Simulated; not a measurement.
## Magnetic state of CuAs2O4 (Trippkeite) from several starts

Wanted: the moments of CuAs2O4 (Trippkeite) and the energy of each order that was tried.

Program: an electronic-structure code. Level of theory: PBEsol with U = 6 eV on Cu d; plane-wave spin-polarised DFT, collinear, default PAW files, self-consistent single point. Results are calculated unless marked as measured.

Report form: the programs' logs are mostly left out.

## Step 1: Set-up

The structure is tetragonal, space group P4_2/mbc (No. 135). The conventional cell has a = 8.592 Å, b = 8.592 Å, c = 5.573 Å, α = 90.00°, β = 90.00°, γ = 90.00°. Cu has 6 O at 1.95 to 2.47 Å nearest. As has 3 O at 1.76 to 1.81 Å nearest. Nearest to O lie 2 As at 1.81 Å and 1 Cu at 2.47 Å. O has 1 As at 1.76 Å and 2 Cu at 1.95 Å nearest. Farther neighbours and most contacts between anions are not listed.

## Step 2: Order 1, typed as ferro ++++

The density is converged from the given moments; the state reached depends on that start.

All moments start parallel, the simplest order.

input.yaml reads:

```yaml
crystal:
  lattice:
    - [8.592, 0.0, 0.0]
    - [0.0, 8.592, 0.0]
    - [0.0, 0.0, 5.573]
  atoms:
    - { symbol: Cu, position: [0.0, 0.5, 0.25], spin: 1.0 }
    - { symbol: Cu, position: [0.5, 0.0, 0.75], spin: 1.0 }
    - { symbol: Cu, position: [0.0, 0.5, 0.75], spin: 1.0 }
    - { symbol: Cu, position: [0.5, 0.0, 0.25], spin: 1.0 }
    - { symbol: As, position: [0.2008, 0.1613, 0.0] }
    - { symbol: As, position: [0.8387, 0.2008, 0.5] }
    - { symbol: As, position: [0.7992, 0.8387, 0.0] }
    - { symbol: As, position: [0.1613, 0.7992, 0.5] }
[... 16 atom lines left out ...]
    - { symbol: O, position: [0.5971, 0.8754, 0.0] }
    - { symbol: O, position: [0.8754, 0.4029, 0.5] }
    - { symbol: O, position: [0.4029, 0.1246, 0.0] }
    - { symbol: O, position: [0.1246, 0.5971, 0.5] }
magnetization:
  spin_polarized: true
kpoints:
  mp_grid: { grid: [4, 4, 6] }
hamiltonian:
  xc: pbesol
  hubbard: { sites: [{ species: Cu, l: d, u_eff: 6.0 }] }
scf:
  occupations: { method: fermi_dirac, width: 0.02 }
checkpoint:
  write: ground.run
  compress: false
  write_wavefunctions: false
  write_every: 100000
```

Command:

```console
$ dft run input.yaml --threads 32 --pin off --max-ram 143360MiB --backend cuda --events-out ev --progress --plain --runs-dir out
```

It took 3 s on 1 × NVIDIA GB200 with 32 threads of Arm Neoverse V2, shared host; peak memory 1.7 GiB.

Site moment by element, in μB:

```tsv
element	atoms	mean	spread (r.m.s.)	least	largest
Cu	4	0.670	0.000	0.670	0.670
As	8	0.001	0.000	0.001	0.001
O	16	0.071	0.058	0.013	0.129
```

The atoms farthest from the mean of their element:

```tsv
atom	x, y, z (Å)	site moment (μB)
O13	6.04, 1.75, 1.39	0.013
O14	6.84, 6.04, 4.18	0.013
O15	2.55, 6.84, 1.39	0.013
O16	1.75, 2.55, 4.18	0.013
O20	6.84, 6.04, 1.39	0.013
O19	6.04, 1.75, 4.18	0.013
O18	1.75, 2.55, 1.39	0.013
O17	2.55, 6.84, 4.18	0.013
```

The run ends ferromagnetic, with moments up to 0.670 μB.

## Step 3: Order 2, typed as antiferro +−−+

Now an order with opposed moments, at the same cutoff and smearing.

To compare like with like, the orbital state of the lowest run so far is carried over.

Changes to input.yaml since step 2:

```diff
@@ -7,4 +7,4 @@
     - { symbol: Cu, position: [0.0, 0.5, 0.25], spin: 1.0 }
-    - { symbol: Cu, position: [0.5, 0.0, 0.75], spin: 1.0 }
-    - { symbol: Cu, position: [0.0, 0.5, 0.75], spin: 1.0 }
+    - { symbol: Cu, position: [0.5, 0.0, 0.75], spin: -1.0 }
+    - { symbol: Cu, position: [0.0, 0.5, 0.75], spin: -1.0 }
     - { symbol: Cu, position: [0.5, 0.0, 0.25], spin: 1.0 }
@@ -40,5 +40,68 @@
   xc: pbesol
-  hubbard: { sites: [{ species: Cu, l: d, u_eff: 6.0 }] }
+  hubbard:
+    occupation_matrices:
+      a0_more:
+        matrix:
+          - [0.9956, 0.0, 0.0, 0.0, -0.0033]
+          - [0.0, 0.9947, -0.0024, 0.0, 0.0]
+          - [0.0, -0.0024, 0.9947, 0.0, 0.0]
+          - [0.0, 0.0, 0.0, 0.9976, 0.0]
+          - [-0.0033, 0.0, 0.0, 0.0, 0.9923]
+      a0_less:
+        matrix:
+          - [0.9953, 0.0, 0.0, 0.0, -0.004]
+          - [0.0, 0.6814, -0.3158, 0.0, 0.0]
+          - [0.0, -0.3158, 0.6814, 0.0, 0.0]
+          - [0.0, 0.0, 0.0, 0.9978, 0.0]
+          - [-0.004, 0.0, 0.0, 0.0, 0.9912]
+      a1_more:
+        matrix:
+          - [0.9956, 0.0, 0.0, 0.0, 0.0033]
+          - [0.0, 0.9947, 0.0024, 0.0, 0.0]
+          - [0.0, 0.0024, 0.9947, 0.0, 0.0]
+          - [0.0, 0.0, 0.0, 0.9976, 0.0]
+          - [0.0033, 0.0, 0.0, 0.0, 0.9923]
+      a1_less:
+        matrix:
+          - [0.9953, 0.0, 0.0, 0.0, 0.004]
+          - [0.0, 0.6814, 0.3158, 0.0, 0.0]
+          - [0.0, 0.3158, 0.6814, 0.0, 0.0]
+          - [0.0, 0.0, 0.0, 0.9978, 0.0]
+          - [0.004, 0.0, 0.0, 0.0, 0.9912]
+      a2_more:
+        matrix:
+          - [0.9956, 0.0, 0.0, 0.0, -0.0033]
+          - [0.0, 0.9947, -0.0024, 0.0, 0.0]
+          - [0.0, -0.0024, 0.9947, 0.0, 0.0]
+          - [0.0, 0.0, 0.0, 0.9976, 0.0]
+          - [-0.0033, 0.0, 0.0, 0.0, 0.9923]
+      a2_less:
+        matrix:
+          - [0.9953, 0.0, 0.0, 0.0, -0.004]
+          - [0.0, 0.6814, -0.3158, 0.0, 0.0]
+          - [0.0, -0.3158, 0.6814, 0.0, 0.0]
+          - [0.0, 0.0, 0.0, 0.9978, 0.0]
+          - [-0.004, 0.0, 0.0, 0.0, 0.9912]
+      a3_more:
+        matrix:
+          - [0.9956, 0.0, 0.0, 0.0, 0.0033]
+          - [0.0, 0.9947, 0.0024, 0.0, 0.0]
+          - [0.0, 0.0024, 0.9947, 0.0, 0.0]
+          - [0.0, 0.0, 0.0, 0.9976, 0.0]
+          - [0.0033, 0.0, 0.0, 0.0, 0.9923]
+      a3_less:
+        matrix:
+          - [0.9953, 0.0, 0.0, 0.0, 0.004]
+          - [0.0, 0.6814, 0.3158, 0.0, 0.0]
+          - [0.0, 0.3158, 0.6814, 0.0, 0.0]
+          - [0.0, 0.0, 0.0, 0.9978, 0.0]
+          - [0.004, 0.0, 0.0, 0.0, 0.9912]
+    sites:
+      - { site: 0, l: d, u_eff: 6.0, starting_ns: [{ spin: up, occupation_matrix: a0_more }, { spin: down, occupation_matrix: a0_less }] }
+      - { site: 1, l: d, u_eff: 6.0, starting_ns: [{ spin: up, occupation_matrix: a1_less }, { spin: down, occupation_matrix: a1_more }] }
+      - { site: 2, l: d, u_eff: 6.0, starting_ns: [{ spin: up, occupation_matrix: a2_less }, { spin: down, occupation_matrix: a2_more }] }
+      - { site: 3, l: d, u_eff: 6.0, starting_ns: [{ spin: up, occupation_matrix: a3_more }, { spin: down, occupation_matrix: a3_less }] }
 scf:
   occupations: { method: fermi_dirac, width: 0.02 }
+  lower_state_search: "off"
 checkpoint:
```

Wall time 3.4 s (1 × NVIDIA GB200 with 32 threads); peak memory 1.7 GiB; 23 s of CPU time.

Site moment by element, in μB:

```tsv
element	atoms	mean	spread (r.m.s.)	least	largest
Cu	4	0.000	0.672	-0.672	0.672
As	8	0.000	0.000	0.000	0.000
O	16	0.000	0.008	-0.011	0.011
```

The atoms farthest from the mean of their element:

```tsv
atom	x, y, z (Å)	site moment (μB)
Cu1	0.00, 4.30, 1.39	0.672
Cu2	4.30, 0.00, 4.18	-0.672
Cu3	0.00, 4.30, 4.18	-0.672
Cu4	4.30, 0.00, 1.39	0.672
O13	6.04, 1.75, 1.39	-0.011
O15	2.55, 6.84, 1.39	-0.011
O20	6.84, 6.04, 1.39	-0.011
O18	1.75, 2.55, 1.39	-0.011
```

The run ends antiferromagnetic, with moments up to 0.672 μB, 1.10 meV an atom above the first run in free energy.

## Step 4: Order 3, typed as antiferro ++−−

The shells start from the occupation matrices of the lowest run so far, in the hope that the orders share one orbital state.

Changes to input.yaml since step 3:

```diff
@@ -7,5 +7,5 @@
     - { symbol: Cu, position: [0.0, 0.5, 0.25], spin: 1.0 }
-    - { symbol: Cu, position: [0.5, 0.0, 0.75], spin: -1.0 }
+    - { symbol: Cu, position: [0.5, 0.0, 0.75], spin: 1.0 }
     - { symbol: Cu, position: [0.0, 0.5, 0.75], spin: -1.0 }
-    - { symbol: Cu, position: [0.5, 0.0, 0.25], spin: 1.0 }
+    - { symbol: Cu, position: [0.5, 0.0, 0.25], spin: -1.0 }
     - { symbol: As, position: [0.2008, 0.1613, 0.0] }
@@ -100,5 +100,5 @@
       - { site: 0, l: d, u_eff: 6.0, starting_ns: [{ spin: up, occupation_matrix: a0_more }, { spin: down, occupation_matrix: a0_less }] }
-      - { site: 1, l: d, u_eff: 6.0, starting_ns: [{ spin: up, occupation_matrix: a1_less }, { spin: down, occupation_matrix: a1_more }] }
+      - { site: 1, l: d, u_eff: 6.0, starting_ns: [{ spin: up, occupation_matrix: a1_more }, { spin: down, occupation_matrix: a1_less }] }
       - { site: 2, l: d, u_eff: 6.0, starting_ns: [{ spin: up, occupation_matrix: a2_less }, { spin: down, occupation_matrix: a2_more }] }
-      - { site: 3, l: d, u_eff: 6.0, starting_ns: [{ spin: up, occupation_matrix: a3_more }, { spin: down, occupation_matrix: a3_less }] }
+      - { site: 3, l: d, u_eff: 6.0, starting_ns: [{ spin: up, occupation_matrix: a3_less }, { spin: down, occupation_matrix: a3_more }] }
 scf:
```

It took 3.4 s on 1 × NVIDIA GB200 with 32 threads; peak memory 1.7 GiB; 23 s of CPU time.

Site moment by element, in μB:

```tsv
element	atoms	mean	spread (r.m.s.)	least	largest
Cu	4	0.000	0.673	-0.673	0.673
As	8	0.000	0.000	0.000	0.000
O	16	0.000	0.007	-0.010	0.010
```

The atoms farthest from the mean of their element:

```tsv
atom	x, y, z (Å)	site moment (μB)
Cu1	0.00, 4.30, 1.39	0.673
Cu2	4.30, 0.00, 4.18	0.673
Cu3	0.00, 4.30, 4.18	-0.673
Cu4	4.30, 0.00, 1.39	-0.673
O13	6.04, 1.75, 1.39	-0.010
O14	6.84, 6.04, 4.18	-0.010
O15	2.55, 6.84, 1.39	-0.010
O16	1.75, 2.55, 4.18	-0.010
```

The run ends antiferromagnetic, with moments up to 0.673 μB, 1.01 meV an atom above the first run in free energy.

## Step 5: Start 4: antiferro +−+−

To compare like with like, the orbital state of the lowest run so far is carried over.

Changes to input.yaml since step 4:

```diff
@@ -7,4 +7,4 @@
     - { symbol: Cu, position: [0.0, 0.5, 0.25], spin: 1.0 }
-    - { symbol: Cu, position: [0.5, 0.0, 0.75], spin: 1.0 }
-    - { symbol: Cu, position: [0.0, 0.5, 0.75], spin: -1.0 }
+    - { symbol: Cu, position: [0.5, 0.0, 0.75], spin: -1.0 }
+    - { symbol: Cu, position: [0.0, 0.5, 0.75], spin: 1.0 }
     - { symbol: Cu, position: [0.5, 0.0, 0.25], spin: -1.0 }
@@ -100,4 +100,4 @@
       - { site: 0, l: d, u_eff: 6.0, starting_ns: [{ spin: up, occupation_matrix: a0_more }, { spin: down, occupation_matrix: a0_less }] }
-      - { site: 1, l: d, u_eff: 6.0, starting_ns: [{ spin: up, occupation_matrix: a1_more }, { spin: down, occupation_matrix: a1_less }] }
-      - { site: 2, l: d, u_eff: 6.0, starting_ns: [{ spin: up, occupation_matrix: a2_less }, { spin: down, occupation_matrix: a2_more }] }
+      - { site: 1, l: d, u_eff: 6.0, starting_ns: [{ spin: up, occupation_matrix: a1_less }, { spin: down, occupation_matrix: a1_more }] }
+      - { site: 2, l: d, u_eff: 6.0, starting_ns: [{ spin: up, occupation_matrix: a2_more }, { spin: down, occupation_matrix: a2_less }] }
       - { site: 3, l: d, u_eff: 6.0, starting_ns: [{ spin: up, occupation_matrix: a3_less }, { spin: down, occupation_matrix: a3_more }] }
```

Run time: 3.2 s. Hardware: 1 × NVIDIA GB200 with 32 threads; peak memory 1.7 GiB.

The run ends antiferromagnetic, with moments up to 0.669 μB, 0.104 meV an atom above the first run in free energy.

## Step 6: Order 5, typed as ferri +++−

The shells start from the occupation matrices of the lowest run so far, in the hope that the orders share one orbital state.

Changes to input.yaml since step 5:

```diff
@@ -7,3 +7,3 @@
     - { symbol: Cu, position: [0.0, 0.5, 0.25], spin: 1.0 }
-    - { symbol: Cu, position: [0.5, 0.0, 0.75], spin: -1.0 }
+    - { symbol: Cu, position: [0.5, 0.0, 0.75], spin: 1.0 }
     - { symbol: Cu, position: [0.0, 0.5, 0.75], spin: 1.0 }
@@ -100,3 +100,3 @@
       - { site: 0, l: d, u_eff: 6.0, starting_ns: [{ spin: up, occupation_matrix: a0_more }, { spin: down, occupation_matrix: a0_less }] }
-      - { site: 1, l: d, u_eff: 6.0, starting_ns: [{ spin: up, occupation_matrix: a1_less }, { spin: down, occupation_matrix: a1_more }] }
+      - { site: 1, l: d, u_eff: 6.0, starting_ns: [{ spin: up, occupation_matrix: a1_more }, { spin: down, occupation_matrix: a1_less }] }
       - { site: 2, l: d, u_eff: 6.0, starting_ns: [{ spin: up, occupation_matrix: a2_more }, { spin: down, occupation_matrix: a2_less }] }
```

The job ended after 3.8 s (1 × NVIDIA GB200 with 32 threads; peak memory 1.7 GiB).

The run ends ferrimagnetic, with moments up to 0.673 μB, 0.552 meV an atom above the first run in free energy.

## Step 7: Ranking

Lowest of the starts tried; no proof of the ground state. Ranking, by row:

```tsv
typed order	final state	order kept	energy over the lowest (meV an atom)	energy (meV a magnetic atom)	largest moment (μB)	net moment (μB a cell)	atoms
ferro ++++	ferromagnetic	yes	0	0	0.67	4	28
antiferro +-+-	antiferromagnetic	yes	0.104	0.726	0.669	0	28
ferri +++-	ferrimagnetic	yes	0.552	3.867	0.673	2	28
antiferro ++--	antiferromagnetic	yes	1.01	7.066	0.673	0	28
antiferro +--+	antiferromagnetic	yes	1.096	7.671	0.672	0	28
```

## Step 8: Against a Heisenberg model

Couplings from a run on the lowest state (constrained moments), the nearest shells, then any above a tenth of the largest J:

```tsv
pair	distance (Å)	mean J (meV)	range within the shell (meV)
Cu–Cu	2.79	2.02	0
Cu–Cu	5.57	-0.584	0
Cu–Cu	6.08	0.00388	0
Cu–Cu	6.68	0.0413	0
Cu–Cu	8.24	0.00137	0
Cu–Cu	8.36	-0.0593	0
Cu–Cu	8.59	-1.9e-4	0
Cu–Cu	9.03	-5.0e-6	0
```

With E = −Σ J e·e over ordered pairs, summed pair by pair out to 10.33 Å, the orders cost (meV a magnetic atom):

```tsv
typed order	self-consistent	from the couplings
ferro ++++	0.0	0.0
antiferro +-+-	0.7	0.7
ferri +++-	3.9	4.3
antiferro ++--	7.1	7.9
antiferro +--+	7.7	8.5
```

## Step 9: Summary of results

| Property | Result |
| --- | --- |
| lowest state found | ferromagnetic (typed ferro ++++) |
| largest site moment in that state | 0.670 μB |
| net moment a cell in that state | 4 μB |
| next state | antiferromagnetic, 0.726 meV a magnetic atom higher |

**Reading.** Of the runs that finished, the ferromagnetic state from the start «ferro ++++» lies lowest, with moments up to 0.670 μB, 0.73 meV a magnetic atom below the next, an antiferromagnetic state. The two lowest states lie so close that the mesh, the functional or spin–orbit coupling could swap them. The moments on Cu change by no more than 1 % between the orders, so they keep their size. A coupling run on the lowest state with moments reads a negative rotation (-0.42 meV a cell at q = (0.00, 0.00, 0.17) of its cell, a point of a coarse mesh), so another order, collinear or not, may lie lower; for orders in the ranking the self-consistent energies outweigh this reading. The couplings rank the orders as the self-consistent runs do; the largest miss is 0.826 meV, on an order at 7.67 meV.

**Limits.** Only 5 distinct collinear end states were compared; further patterns, canted and longer-period orders are not in the ranking. The cell is a database entry; whether it is the phase that this substance takes at low temperature was not checked, so the results belong to this structure alone.

[Logs and program files are shortened in this print: banners, set-up blocks, solver, clock and traceback lines can be left out without a mark of their own.]

[Logs are printed without paths, hosts, clocks, repeated set-up lines and the standing remarks that a program may print on its own settings, such as how far it seeks lower states.]

[Hosts, paths, dates, database ids (printed as entryN), source tags and the programs' standing remarks are cut or masked in the printed files.]

[Where a cell is said to come from a database of computed structures, the database is the Materials Project.]
